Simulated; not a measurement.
# SrLaAlO4 (I4mm): the host for defect calculations, part 4 of 4

Before any defect goes in: SrLaAlO4 (I4mm) at rest, and how it screens a charge.

Plane-wave PAW DFT, PBEsol; relaxation of the host's cell and atoms; PAW set soft_1 (the session's first sound run).

So far. Step 3 (Dielectric tensors of the host): The principal values of the electronic dielectric tensor are 4.33, 4.33 and 4.43. The principal values of the static dielectric tensor are 18.57, 22.40 and 22.40.

## Step 7: Defect free supercell relaxed from displaced atoms

This step: plane-wave PAW DFT, PBEsol; relaxation of the defect-free supercell from random displacements, a test of the host's stability; PAW set soft_1.

Contents of pristine.rattled/input.yaml:

```yaml
crystal:
  lattice:
    - [0.0, -7.50578578, 0.0]
    - [7.50578578, 0.0, 0.0]
    - [-1.876446445, 1.876446445, 6.2068309143]
  atoms:
    - { symbol: Sr, position: [0.3211026686, 0.3211026686, 0.2844106744] }
    - { symbol: La, position: [0.1791072606, 0.1791072606, 0.7164290424] }
    - { symbol: Al, position: [0.0025253784, 0.0025253784, 0.0101015137] }
    - { symbol: O, position: [0.4194192304, 0.4194192304, 0.6776769213] }
    - { symbol: O, position: [0.0819498875, 0.0819498875, 0.3277995499] }
    - { symbol: O, position: [0.4979480373, 0.2479480373, 0.9917921491] }
    - { symbol: O, position: [0.2479480373, 0.4979480373, 0.9917921491] }
    - { symbol: Sr, position: [0.3211026686, 0.8211026686, 0.2844106744] }
    - { symbol: La, position: [0.1791072606, 0.6791072606, 0.7164290424] }
    - { symbol: Al, position: [0.0025253784, 0.5025253784, 0.0101015137] }
    - { symbol: O, position: [0.4194192304, 0.9194192304, 0.6776769213] }
    - { symbol: O, position: [0.0819498875, 0.5819498875, 0.3277995499] }
    - { symbol: O, position: [0.4979480373, 0.7479480373, 0.9917921491] }
    - { symbol: O, position: [0.2479480373, 0.9979480373, 0.9917921491] }
    - { symbol: Sr, position: [0.8211026686, 0.3211026686, 0.2844106744] }
    - { symbol: La, position: [0.6791072606, 0.1791072606, 0.7164290424] }
    - { symbol: Al, position: [0.5025253784, 0.0025253784, 0.0101015137] }
    - { symbol: O, position: [0.9194192304, 0.4194192304, 0.6776769213] }
    - { symbol: O, position: [0.5819498875, 0.0819498875, 0.3277995499] }
    - { symbol: O, position: [0.9979480373, 0.2479480373, 0.9917921491] }
    - { symbol: O, position: [0.7479480373, 0.4979480373, 0.9917921491] }
    - { symbol: Sr, position: [0.8211026686, 0.8211026686, 0.2844106744] }
    - { symbol: La, position: [0.6791072606, 0.6791072606, 0.7164290424] }
    - { symbol: Al, position: [0.5025253784, 0.5025253784, 0.0101015137] }
    - { symbol: O, position: [0.9194192304, 0.9194192304, 0.6776769213] }
    - { symbol: O, position: [0.5819498875, 0.5819498875, 0.3277995499] }
    - { symbol: O, position: [0.9979480373, 0.7479480373, 0.9917921491] }
    - { symbol: O, position: [0.7479480373, 0.9979480373, 0.9917921491] }
basis:
  ecutwfc: 420
  xc_grid: 2
hamiltonian:
  xc: pbesol
  pseudopotentials: { kind: paw, paw: { folder: soft_1 }, xc_functional: pbe }
kpoints:
  mp_grid: { grid: [1, 1, 1] }
scf:
  occupations: { method: fermi_dirac, width: 0.01 }
  max_iter: 80
output:
  forces: true
relax:
  f_tol: 0.01
  max_steps: 120
  random_displacement: { amplitude: 0.08, seed: 1186 }
checkpoint:
  write: "../pristine.rattled.run"
  compress: false
  write_wavefunctions: false
  write_every: 100000
```

The run is started by

```sh
dft run input.yaml --threads 4 --pin off --max-ram 15073MiB --backend cpu --events-out ev --progress --plain --runs-dir out
```

Numbers of over 12 decimals in the logs are rounded to 6 here.

Log:

```text
[...]
Crystal: 28 atoms, lattice volume = 349.673 Å³
Basis set: ecut = 420 eV, 6833 PW (Γ), exchange–correlation on 108×108×96 points (8 copies of the dense FFT grid, shifted against one another)
Bands: 124, of which v1, the nominal top of the filled ones, is band 96 counted from 1 (95 counted from 0)
Symmetry: 1 space group operations
k-points: 1
[...]
SCF iter   1: F=—  HF=-49739.909160 eV  |F-HF|=—  |Δ(HF+E_count)|=         —  Δρ=6.37e-2  dr2=2.03e1  ethr=3.10e-3  ⟨swp⟩=6.0  Hψ=573  notcnv=0
[...]
SCF iter  10: F=-49734.897583 eV  HF=-49734.897583 eV  |F-HF|=2.08e-8  |Δ(HF+E_count)|=   9.02e-7  Δρ=5.02e-6  dr2=8.99e-8  ethr=1.30e-9  ⟨swp⟩=3.0  Hψ=438  notcnv=0
SCF 1 converged in 10 iterations: F = -49734.897583 eV  dr2 = 8.99e-8
[...]
relax step   1: F+E_penalty+E_count = -49734.89758301 eV  Δ(F+E_penalty+E_count) = +0.000e0 eV  max|allowed force component| = 1.959e0 eV/Å  Δτ_max = 0.0000 Å  (10 SCF iters, dr2 threshold 2.50e-6 eV, accepted)
[...]
relax step   2: F+E_penalty+E_count = -49734.86019160 eV  Δ(F+E_penalty+E_count) = +3.739e-2 eV  max|allowed force component| = 1.970e0 eV/Å  Δτ_max = 0.1985 Å  (7 SCF iters, dr2 threshold 1.00e-4 eV, rejected (line search))
relax step   3: F+E_penalty+E_count = -49735.75653107 eV  Δ(F+E_penalty+E_count) = -8.589e-1 eV  max|allowed force component| = 2.738e-1 eV/Å  Δτ_max = 0.0992 Å  (10 SCF iters, accepted)
relax step   4: F+E_penalty+E_count = -49735.79197384 eV  Δ(F+E_penalty+E_count) = -3.544e-2 eV  max|allowed force component| = 5.311e-2 eV/Å  Δτ_max = 0.0291 Å  (6 SCF iters, dr2 threshold 4.69e-6 eV, accepted)
relax step   5: F+E_penalty+E_count = -49735.76360125 eV  Δ(F+E_penalty+E_count) = +2.837e-2 eV  max|allowed force component| = 2.286e-1 eV/Å  Δτ_max = 0.0554 Å  (8 SCF iters, dr2 threshold 1.76e-7 eV, rejected (line search))
relax step   6: F+E_penalty+E_count = -49735.79468188 eV  Δ(F+E_penalty+E_count) = -2.708e-3 eV  max|allowed force component| = 2.228e-2 eV/Å  Δτ_max = 0.0139 Å  (8 SCF iters, accepted)
relax step   7: F+E_penalty+E_count = -49735.79506747 eV  Δ(F+E_penalty+E_count) = -3.856e-4 eV  max|allowed force component| = 1.593e-2 eV/Å  Δτ_max = 0.0055 Å  (6 SCF iters, accepted)
relax step   8: F+E_penalty+E_count = -49735.79421273 eV  Δ(F+E_penalty+E_count) = +8.547e-4 eV  max|allowed force component| = 3.297e-2 eV/Å  Δτ_max = 0.0134 Å  (7 SCF iters, rejected (line search))
relax step   9: F+E_penalty+E_count = -49735.79518756 eV  Δ(F+E_penalty+E_count) = -1.201e-4 eV  max|allowed force component| = 2.404e-2 eV/Å  Δτ_max = 0.0058 Å  (6 SCF iters, accepted)
relax step  10: F+E_penalty+E_count = -49735.79524654 eV  Δ(F+E_penalty+E_count) = -5.898e-5 eV  max|allowed force component| = 1.418e-2 eV/Å  Δτ_max = 0.0031 Å  (5 SCF iters, dr2 threshold 2.96e-7 eV, accepted)
relax step  11: F+E_penalty+E_count = -49735.79512352 eV  Δ(F+E_penalty+E_count) = +1.230e-4 eV  max|allowed force component| = 1.391e-2 eV/Å  Δτ_max = 0.0067 Å  (6 SCF iters, rejected (line search))
relax step  12: F+E_penalty+E_count = -49735.79524658 eV  Δ(F+E_penalty+E_count) = -3.658e-8 eV  max|allowed force component| = 1.421e-2 eV/Å  Δτ_max = 0.0000 Å  (6 SCF iters, accepted)
relax step  13: F+E_penalty+E_count = -49735.79512332 eV  Δ(F+E_penalty+E_count) = +1.233e-4 eV  max|allowed force component| = 1.412e-2 eV/Å  Δτ_max = 0.0067 Å  (6 SCF iters, rejected (line search))
relax step  14: F+E_penalty+E_count = -49735.79527680 eV  Δ(F+E_penalty+E_count) = -3.022e-5 eV  max|allowed force component| = 1.070e-2 eV/Å  Δτ_max = 0.0017 Å  (6 SCF iters, accepted)
relax step  15: F+E_penalty+E_count = -49735.79503260 eV  Δ(F+E_penalty+E_count) = +2.442e-4 eV  max|allowed force component| = 1.871e-2 eV/Å  Δτ_max = 0.0058 Å  (6 SCF iters, rejected (line search))
SCF iter   1: F=—  HF=-49735.795323 eV  |F-HF|=—  |Δ(HF+E_count)|=         —  Δρ=3.07e-4  dr2=4.35e-4  ethr=2.22e-6  ⟨swp⟩=3.0  Hψ=246  notcnv=0  defer=24
[...]
SCF iter   5: F=-49735.795299 eV  HF=-49735.795299 eV  |F-HF|=1.30e-8  |Δ(HF+E_count)|=   1.68e-8  Δρ=5.42e-6  dr2=8.08e-8  ethr=5.21e-11  ⟨swp⟩=3.0  Hψ=498  notcnv=0
SCF 16 converged in 5 iterations: F = -49735.795299 eV  dr2 = 8.08e-8
relax step  16: F+E_penalty+E_count = -49735.79529934 eV  Δ(F+E_penalty+E_count) = -2.254e-5 eV  max|allowed force component| = 4.531e-3 eV/Å  Δτ_max = 0.0019 Å  (5 SCF iters, accepted)
SCF converged after 5 iterations
Free energy (F): -49735.795299 eV
[...]
Internal energy: -49735.795299 eV  (E = F + TS)
E sigma→0 (E₀):  -49735.795299 eV
Fermi energy:    11.764344 eV
[...]
--- Forces (eV/Å), atoms counted from 1 ---
  atom   1  Sr     0.00110525     0.00098154     0.00020151
  atom   2  La    -0.00200741     0.00213863    -0.00453009
  atom   3  Al    -0.00052488     0.00097394    -0.00028588
  atom   4  O      0.00000443    -0.00041917     0.00311182
  atom   5  O      0.00072785    -0.00165170    -0.00250130
  atom   6  O      0.00031640    -0.00018250     0.00121149
  atom   7  O      0.00055889    -0.00109748     0.00012244
  atom   8  Sr     0.00060702     0.00095911     0.00076522
  atom   9  La    -0.00072412     0.00317719    -0.00415226
  atom  10  Al     0.00048822    -0.00114369     0.00151561
  atom  11  O     -0.00006982     0.00171563     0.00250368
  atom  12  O     -0.00010531    -0.00143194    -0.00254100
  atom  13  O     -0.00102530    -0.00041201     0.00008266
  atom  14  O      0.00027774    -0.00037357     0.00107744
  atom  15  Sr    -0.00081108    -0.00005194     0.00167199
  atom  16  La    -0.00396584    -0.00195345    -0.00382261
  atom  17  Al     0.00008169    -0.00127843     0.00202716
  atom  18  O      0.00022337     0.00177573     0.00261425
  atom  19  O      0.00048569    -0.00073825    -0.00315309
  atom  20  O      0.00000073    -0.00044713     0.00044527
  atom  21  O      0.00023758     0.00043180     0.00073097
  atom  22  Sr     0.00177737     0.00031546     0.00271140
  atom  23  La     0.00197971    -0.00293306    -0.00325753
  atom  24  Al     0.00007365     0.00202202     0.00219110
  atom  25  O     -0.00091426    -0.00013343     0.00207959
  atom  26  O      0.00074831    -0.00102444    -0.00215265
  atom  27  O     -0.00041552    -0.00004811     0.00090155
  atom  28  O      0.00083588     0.00090492     0.00046905
  max |Σ_I F_I| component: 7.57e-5 eV/Å
--- Relaxed structure (16 steps of the walk, 10 accepted, 0 SCFs on fresh bases) ---
  F+E_penalty+E_count = -49735.79529934 eV   max|allowed force component| = 4.531e-3 eV/Å
  atoms:
    - { symbol: Sr, position: [0.318828, 0.318367, 0.280909] }
    - { symbol: La, position: [0.180071, 0.179880, 0.714138] }
    - { symbol: Al, position: [0.001539, 0.001171, 0.008125] }
    - { symbol: O, position: [0.416380, 0.416466, 0.673656] }
    - { symbol: O, position: [0.081111, 0.080471, 0.327562] }
    - { symbol: O, position: [0.497330, 0.246597, 0.989767] }
    - { symbol: O, position: [0.247085, 0.497027, 0.990195] }
    - { symbol: Sr, position: [0.318790, 0.818422, 0.280911] }
    - { symbol: La, position: [0.180228, 0.679733, 0.714139] }
    - { symbol: Al, position: [0.001541, 0.501161, 0.008111] }
    - { symbol: O, position: [0.416911, 0.915973, 0.673666] }
    - { symbol: O, position: [0.080826, 0.580773, 0.327564] }
    - { symbol: O, position: [0.497399, 0.746710, 0.990194] }
    - { symbol: O, position: [0.246981, 0.996960, 0.989777] }
    - { symbol: Sr, position: [0.818779, 0.318439, 0.280900] }
    - { symbol: La, position: [0.680195, 0.179740, 0.714127] }
    - { symbol: Al, position: [0.501541, 0.001161, 0.008107] }
    - { symbol: O, position: [0.916905, 0.415975, 0.673663] }
    - { symbol: O, position: [0.580833, 0.080765, 0.327567] }
    - { symbol: O, position: [0.997398, 0.246713, 0.990195] }
    - { symbol: O, position: [0.746978, 0.496960, 0.989774] }
    - { symbol: Sr, position: [0.818826, 0.818366, 0.280896] }
    - { symbol: La, position: [0.680041, 0.679841, 0.714127] }
    - { symbol: Al, position: [0.501543, 0.501162, 0.008117] }
    - { symbol: O, position: [0.916384, 0.916485, 0.673669] }
    - { symbol: O, position: [0.581110, 0.580451, 0.327546] }
    - { symbol: O, position: [0.997333, 0.746601, 0.989773] }
    - { symbol: O, position: [0.747088, 0.997019, 0.990188] }
```

It took 22 s on 4 threads of Arm Neoverse V1, shared host; peak memory 0.59 GiB; 75 s of CPU time.

Relaxation path:

| step | energy less that of the first step (eV) | largest force component (eV/Å) |
| --- | --- | --- |
| 1 | 0.0000 | 1.9592 |
| 2 | 0.0374 | 1.9704 |
| 3 | -0.8589 | 0.2738 |
| 4 | -0.8944 | 0.0531 |
| 5 | -0.8660 | 0.2286 |
| 6 | -0.8971 | 0.0223 |
| 7 | -0.8975 | 0.0159 |
| 8 | -0.8966 | 0.0330 |
| 9 | -0.8976 | 0.0240 |
| 10 | -0.8977 | 0.0142 |
| 11 | -0.8975 | 0.0139 |
| 12 | -0.8977 | 0.0142 |
| 13 | -0.8975 | 0.0141 |
| 14 | -0.8977 | 0.0107 |
| 15 | -0.8975 | 0.0187 |
| 16 | -0.8977 | 0.0045 |

Relaxation steps 2, 5, 8, 11, 13, 15 were tried and not accepted.

The atoms that moved most (Å, from the sites as typed, ahead of the random displacement, the mean shift of all atoms taken out):

| atom | dx | dy | dz | length |
| --- | --- | --- | --- | --- |
| La9 | 0.016 | -0.017 | 0.000 | 0.023 |
| La2 | 0.017 | -0.015 | 0.000 | 0.023 |
| La16 | 0.016 | -0.016 | 0.000 | 0.023 |
| La23 | 0.017 | -0.015 | 0.000 | 0.022 |
| O4 | -0.008 | 0.011 | -0.011 | 0.018 |
| O18 | -0.012 | 0.007 | -0.011 | 0.018 |
| O11 | -0.012 | 0.007 | -0.011 | 0.018 |
| O25 | -0.008 | 0.011 | -0.011 | 0.018 |

Final coordinates:

```xyz
28
Lattice="0.0000 -7.5058 0.0000 7.5058 0.0000 0.0000 -1.8764 1.8764 6.2068" Properties=species:S:1:pos:R:3 pbc="T T T"
Sr    1.8625   -1.8659    1.7436
La    0.0101   -0.0115    4.4325
Al   -0.0065    0.0037    0.0504
O     1.8618   -1.8612    4.1813
O    -0.0107    0.0059    2.0331
O    -0.0063   -1.8756    6.1433
O     1.8725    0.0035    6.1460
Sr    5.6158   -1.8657    1.7436
La    3.7619   -0.0127    4.4325
Al    3.7464    0.0037    0.0503
O     5.6110   -1.8651    4.1813
O     3.7445    0.0080    2.0331
O     3.7466   -1.8753    6.1460
O     5.6257    0.0035    6.1434
Sr    1.8630   -5.6185    1.7435
La    0.0091   -3.7654    4.4325
Al   -0.0065   -3.7492    0.0503
O     1.8581   -5.6180    4.1813
O    -0.0085   -3.7449    2.0332
O    -0.0063   -5.6282    6.1460
O     1.8728   -3.7494    6.1434
Sr    5.6154   -5.6188    1.7435
La    3.7627   -3.7642    4.4325
Al    3.7464   -3.7492    0.0504
O     5.6148   -5.6141    4.1814
O     3.7421   -3.7471    2.0330
O     3.7466   -5.6285    6.1434
O     5.6254   -3.7494    6.1459
```

The relaxation ends 32 meV an atom lower than the displaced start, with a largest force component of 0.0045 eV/Å.

## Step 8: Outcome

| Quantity | Value |
| --- | --- |
| primitive cell vectors, lengths | 6.750, 6.750, 6.750 Å |
| electronic dielectric constant | principal values (4.33, 4.33, 4.43) |
| static dielectric constant | principal values (18.57, 22.40, 22.40) |
| gap on the k-mesh of the response run (PBEsol) | 3.03 eV |
| supercell relaxed in its symmetry less the displaced and relaxed one | 0.000 eV |
| energy an atom at the zone centre alone less that on the dense mesh | 0.025 eV |

What this shows: Step 6: From the first step to the last the energy fell by 0.014 eV, and the largest move was 0.022 Å (La23 and 3 other atoms alike). Step 7: The energy fell by 0.898 eV from the randomly displaced start; against the sites as typed, La9 ends farthest off, by 0.02 Å, once the mean shift is taken out. The displaced cell ends within 0.01 eV of the symmetric one relaxed in its symmetry; both have left the space group of the host as typed, so the structure that they share lies below it at these k-points. The k-mesh can miss the band edges, so this gap is an upper bound at this level. All at zero temperature.

[Logs are printed without paths, hosts, clocks, repeated set-up lines and the standing remarks that a program may print on its own settings, such as how far it seeks lower states.]

[Hosts, paths, dates, database ids (printed as entryN), source tags and the programs' standing remarks are cut or masked in the printed files.]

[Runs of the host that timed out are not shown.]

[For some hosts the program warned that the k-mesh of the response run may be too coarse for force constants and the static dielectric constant; such warnings are not always shown.]
